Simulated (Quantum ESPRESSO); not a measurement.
# Band extrema and thermoelectric coefficients of BP, part 4 of 5

Wanted: the gap, valleys, effective masses and constant-relaxation-time transport of BP.

Quantum ESPRESSO 7.5; DFT LDA, scalar-relativistic, plane waves, GBRV ultrasoft pseudopotentials.

So far, gap on the ground-state mesh (eV): step 2 (a first look on a coarse mesh) 1.30; step 3 (ground state) 1.19.

## Step 6: Locating the extrema

An extremum need not lie on a mesh point. Small steps around each candidate give slope and curvature, and a Newton step moves towards the true extremum.

The input, bands.in:

```
 &control
  verbosity = 'high'
    calculation='bands',
    prefix='x',
    outdir='./tmp',
    pseudo_dir='./pseudo',
 /
 &system
  nbnd = 12
    ibrav=0,
    nat=2,
    ntyp=2,
    ecutwfc=40.0,
    ecutrho=240.0,
    occupations='fixed',
 /
 &electrons
  diago_full_acc = .true.
  diago_thr_init = 1.0d-9
    conv_thr=1.0d-12,
    mixing_beta=0.7,
    electron_maxstep=100,
 /
ATOMIC_SPECIES
 B      10.8100  B.upf
 P      30.9738  P.upf
CELL_PARAMETERS angstrom
     0.000000000    2.269000000    2.269000000
     2.269000000    0.000000000    2.269000000
     2.269000000    2.269000000    0.000000000
ATOMIC_POSITIONS crystal
 B      0.000000000   0.000000000   0.000000000
 P      0.250000000   0.250000000   0.250000000
K_POINTS crystal
 19
   0.000000000  0.409090909  0.409090909 1
   0.000000000  0.428773305  0.428773305 1
   0.019682396  0.409090909  0.428773305 1
   0.019682396  0.428773305  0.409090909 1
   0.013917555  0.423008464  0.436926020 1
  -0.013917555  0.423008464  0.409090909 1
   0.013917555  0.436926020  0.423008464 1
  -0.013917555  0.409090909  0.423008464 1
   0.027835111  0.423008464  0.423008464 1
   0.000000000  0.395173354  0.423008464 1
   0.000000000  0.389408514  0.389408514 1
  -0.019682396  0.409090909  0.389408514 1
  -0.019682396  0.389408514  0.409090909 1
  -0.013917555  0.395173354  0.381255798 1
   0.013917555  0.395173354  0.409090909 1
  -0.013917555  0.381255798  0.395173354 1
   0.013917555  0.409090909  0.395173354 1
  -0.027835111  0.395173354  0.395173354 1
   0.000000000  0.423008464  0.395173354 1
```

Command:

```console
> OMP_NUM_THREADS=1 mpirun -n 4 pw.x -nk 4 -in bands.in > bands.out
```

The log of the run:

```text
[banner, memory and clock lines left out]
Program PWSCF v.7.5

     Atomic positions and unit cell read from directory:
     ./tmp/x.save/

     Message from routine setup:
     using ibrav=0 with symmetry is DISCOURAGED, use correct ibrav instead

     G-vector sticks info

     bravais-lattice index     =            0
     lattice parameter (alat)  =       6.0638  a.u.
     unit-cell volume          =     157.6631 (a.u.)^3
     number of atoms/cell      =            2
     number of atomic types    =            2
     number of electrons       =         8.00
     number of Kohn-Sham states=           12
     kinetic-energy cutoff     =      40.0000  Ry
     charge density cutoff     =     240.0000  Ry
     Exchange-correlation=  SLA  PZ   NOGX NOGC
                           (   1   1   0   0   0   0   0)

     celldm(1)=   6.063849  celldm(2)=   0.000000  celldm(3)=   0.000000
     celldm(4)=   0.000000  celldm(5)=   0.000000  celldm(6)=   0.000000

     crystal axes: (cart. coord. in units of alat)
               a(1) = (   0.000000   0.707107   0.707107 )
               a(2) = (   0.707107   0.000000   0.707107 )
               a(3) = (   0.707107   0.707107   0.000000 )

     reciprocal axes: (cart. coord. in units 2 pi/alat)
               b(1) = ( -0.707107  0.707107  0.707107 )
               b(2) = (  0.707107 -0.707107  0.707107 )
               b(3) = (  0.707107  0.707107 -0.707107 )

     PseudoPot. # 1 for B  read from file:
     ./pseudo/B.upf
     Pseudo is Ultrasoft + core correction, Zval =  3.0
     Using radial grid of  781 points,  4 beta functions with:
                l(1) =   0
                l(2) =   0
                l(3) =   1
                l(4) =   1
     Q(r) pseudized with  8 coefficients,  rinner =    1.100   1.100   1.100

     PseudoPot. # 2 for P  read from file:
     ./pseudo/P.upf
     Pseudo is Ultrasoft + core correction, Zval =  5.0
     Using radial grid of  903 points,  6 beta functions with:
                l(1) =   0
                l(2) =   0
                l(3) =   1
                l(4) =   1
                l(5) =   2
                l(6) =   2
     Q(r) pseudized with  8 coefficients,  rinner =    1.300   1.300   1.300
                                                       1.300   1.300

     atomic species   valence    mass     pseudopotential
     B                 3.00    10.81000     B ( 1.00)
     P                 5.00    30.97380     P ( 1.00)

     24 Sym. Ops. (no inversion) found

   Cartesian axes

     site n.     atom                  positions (alat units)
         1        B      tau(   1) = (   0.0000000   0.0000000   0.0000000  )
         2        P      tau(   2) = (   0.3535534   0.3535534   0.3535534  )

   Crystallographic axes

     site n.     atom                  positions (cryst. coord.)
         1        B      tau(   1) = (  0.0000000  0.0000000  0.0000000  )
         2        P      tau(   2) = (  0.2500000  0.2500000  0.2500000  )

     number of k points=    19
                       cart. coord. in units 2pi/alat
        k(    1) = (   0.5785419  -0.0000000   0.0000000), wk =   0.1052632
        k(    2) = (   0.6063770  -0.0000000   0.0000000), wk =   0.1052632
        k(    3) = (   0.5785419   0.0278351   0.0000000), wk =   0.1052632
        k(    4) = (   0.5785419  -0.0000000   0.0278351), wk =   0.1052632
        k(    5) = (   0.5982243   0.0196824  -0.0000000), wk =   0.1052632
        k(    6) = (   0.5982243  -0.0196824  -0.0000000), wk =   0.1052632
        [...]

                       cryst. coord.
        k(    1) = (   0.0000000   0.4090909   0.4090909), wk =   0.1052632
        k(    2) = (   0.0000000   0.4287733   0.4287733), wk =   0.1052632
        k(    3) = (   0.0196824   0.4090909   0.4287733), wk =   0.1052632
        k(    4) = (   0.0196824   0.4287733   0.4090909), wk =   0.1052632
        k(    5) = (   0.0139176   0.4230085   0.4369260), wk =   0.1052632
        k(    6) = (  -0.0139176   0.4230085   0.4090909), wk =   0.1052632
        [...]

     Dense  grid:     9841 G-vectors     FFT dimensions: (  30,  30,  30)

     Smooth grid:     5329 G-vectors     FFT dimensions: (  25,  25,  25)

     Dynamical RAM for                 wfc:       0.12 MB

     Dynamical RAM for     wfc (w. buffer):       0.12 MB

     Dynamical RAM for           str. fact:       0.30 MB

     Dynamical RAM for           local pot:       0.00 MB

     Dynamical RAM for          nlocal pot:       0.27 MB

     Dynamical RAM for                qrad:       2.49 MB

     Dynamical RAM for          rho,v,vnew:       1.07 MB

     Dynamical RAM for           G-vectors:       0.60 MB

     Dynamical RAM for          h,s,v(r/c):       0.03 MB

     Dynamical RAM for          <psi|beta>:       0.00 MB

     Dynamical RAM for                 psi:       0.25 MB

     Dynamical RAM for                hpsi:       0.25 MB

     Dynamical RAM for                spsi:       0.25 MB

     Dynamical RAM for      wfcinit/wfcrot:       0.25 MB

     Dynamical RAM for           addusdens:       7.13 MB

     The potential is recalculated from file :
     ./tmp/x.save/charge-density

     Starting wfcs are    8 randomized atomic wfcs +    4 random wfcs

     Band Structure Calculation
     Davidson diagonalization with overlap

     Computing kpt #:     1  of     5 on this pool

     Computing kpt #:     2  of     5 on this pool

     Computing kpt #:     3  of     5 on this pool

     Computing kpt #:     4  of     5 on this pool

     Computing kpt #:     5  of     5 on this pool

     ethr =  1.00E-09,  avg # of iterations = 82.2

     End of band structure calculation

          k = 0.5785-0.0000 0.0000 (   676 PWs)   bands (ev):

    -2.6124   1.7984   5.0928   5.0928  10.1953  11.1827  20.0359  20.0359
    23.5144  24.7810  26.9892  27.7543

          k = 0.6064-0.0000 0.0000 (   676 PWs)   bands (ev):

    -2.2989   1.4007   5.0207   5.0207  10.2013  10.9810  20.3601  20.3601
    23.6950  25.0205  27.1386  27.4199

          k = 0.5785 0.0278 0.0000 (   673 PWs)   bands (ev):

    -2.6058   1.7979   5.0602   5.0753  10.2455  11.2269  19.9570  20.0354
    23.4942  24.7677  26.8430  27.7963

          k = 0.5785-0.0000 0.0278 (   673 PWs)   bands (ev):

    -2.6058   1.7979   5.0602   5.0753  10.2455  11.2269  19.9570  20.0354
    23.4942  24.7677  26.8430  27.7963

     [... levels at further points cut ...]
          k = 0.5785-0.0197 0.0197 (   672 PWs)   bands (ev):

    -2.6058   1.7979   5.0357   5.1004  10.2438  11.2282  19.9922  19.9998
    23.4946  24.7685  26.8477  27.7435

     XML data file, pseudopotentials, collected wavefunctions
```

Run time: 1.8 s. Hardware: 4 MPI ranks of Arm Neoverse V2, shared host; peak memory 0.08 GiB; 6.8 s of CPU time.

## Step 7: Search between mesh points

The input, bands.in:

```
 &control
  verbosity = 'high'
    calculation='bands',
    prefix='x',
    outdir='./tmp',
    pseudo_dir='./pseudo',
 /
 &system
  nbnd = 12
    ibrav=0,
    nat=2,
    ntyp=2,
    ecutwfc=40.0,
    ecutrho=240.0,
    occupations='fixed',
 /
 &electrons
  diago_full_acc = .true.
  diago_thr_init = 1.0d-9
    conv_thr=1.0d-12,
    mixing_beta=0.7,
    electron_maxstep=100,
 /
ATOMIC_SPECIES
 B      10.8100  B.upf
 P      30.9738  P.upf
CELL_PARAMETERS angstrom
     0.000000000    2.269000000    2.269000000
     2.269000000    0.000000000    2.269000000
     2.269000000    2.269000000    0.000000000
ATOMIC_POSITIONS crystal
 B      0.000000000   0.000000000   0.000000000
 P      0.250000000   0.250000000   0.250000000
K_POINTS crystal
 19
   0.000000000  0.412582379  0.412582379 1
   0.000000000  0.419143177  0.419143177 1
   0.006560799  0.412582379  0.419143177 1
   0.006560799  0.419143177  0.412582379 1
   0.004639185  0.417221564  0.421860749 1
  -0.004639185  0.417221564  0.412582379 1
   0.004639185  0.421860749  0.417221564 1
  -0.004639185  0.412582379  0.417221564 1
   0.009278370  0.417221564  0.417221564 1
   0.000000000  0.407943193  0.417221564 1
   0.000000000  0.406021580  0.406021580 1
  -0.006560799  0.412582379  0.406021580 1
  -0.006560799  0.406021580  0.412582379 1
  -0.004639185  0.407943193  0.403304008 1
   0.004639185  0.407943193  0.412582379 1
  -0.004639185  0.403304008  0.407943193 1
   0.004639185  0.412582379  0.407943193 1
  -0.009278370  0.407943193  0.407943193 1
   0.000000000  0.417221564  0.407943193 1
```

The log of the run:

```text
[banner, memory and clock lines left out]
Program PWSCF v.7.5

     Atomic positions and unit cell read from directory:
     ./tmp/x.save/

     Message from routine setup:
     using ibrav=0 with symmetry is DISCOURAGED, use correct ibrav instead

     G-vector sticks info

     bravais-lattice index     =            0
     lattice parameter (alat)  =       6.0638  a.u.
     unit-cell volume          =     157.6631 (a.u.)^3
     number of atoms/cell      =            2
     number of atomic types    =            2
     number of electrons       =         8.00
[...]
23.6114  24.9071  27.0714  27.5796

          k = 0.5835 0.0093 0.0000 (   676 PWs)   bands (ev):

    -2.5555   1.7259   5.0751   5.0767  10.2007  11.1497  20.0878  20.0965
    23.5467  24.8238  26.9969  27.6981

          k = 0.5835 0.0000 0.0093 (   676 PWs)   bands (ev):

    -2.5555   1.7259   5.0751   5.0767  10.2007  11.1497  20.0878  20.0965
    23.5467  24.8238  26.9969  27.6981

     [... levels at further points cut ...]
          k = 0.5835-0.0066 0.0066 (   676 PWs)   bands (ev):

    -2.5555   1.7259   5.0722   5.0796  10.2006  11.1497  20.0917  20.0926
    23.5467  24.8238  26.9970  27.6922

     XML data file, pseudopotentials, collected wavefunctions
```

Elapsed: 1.8 s, on 4 MPI ranks; peak memory 0.09 GiB.

(Part 4 of 5 ends here.)

[Launcher and loader lines and one remark on files are left out of these logs.]

[Logs are printed without paths, hosts, clocks, repeated set-up lines and the standing remarks that a program may print on its own settings, such as how far it seeks lower states.]

[Hosts, paths, dates, database ids (printed as entryN), source tags and the programs' standing remarks are cut or masked in the printed files.]
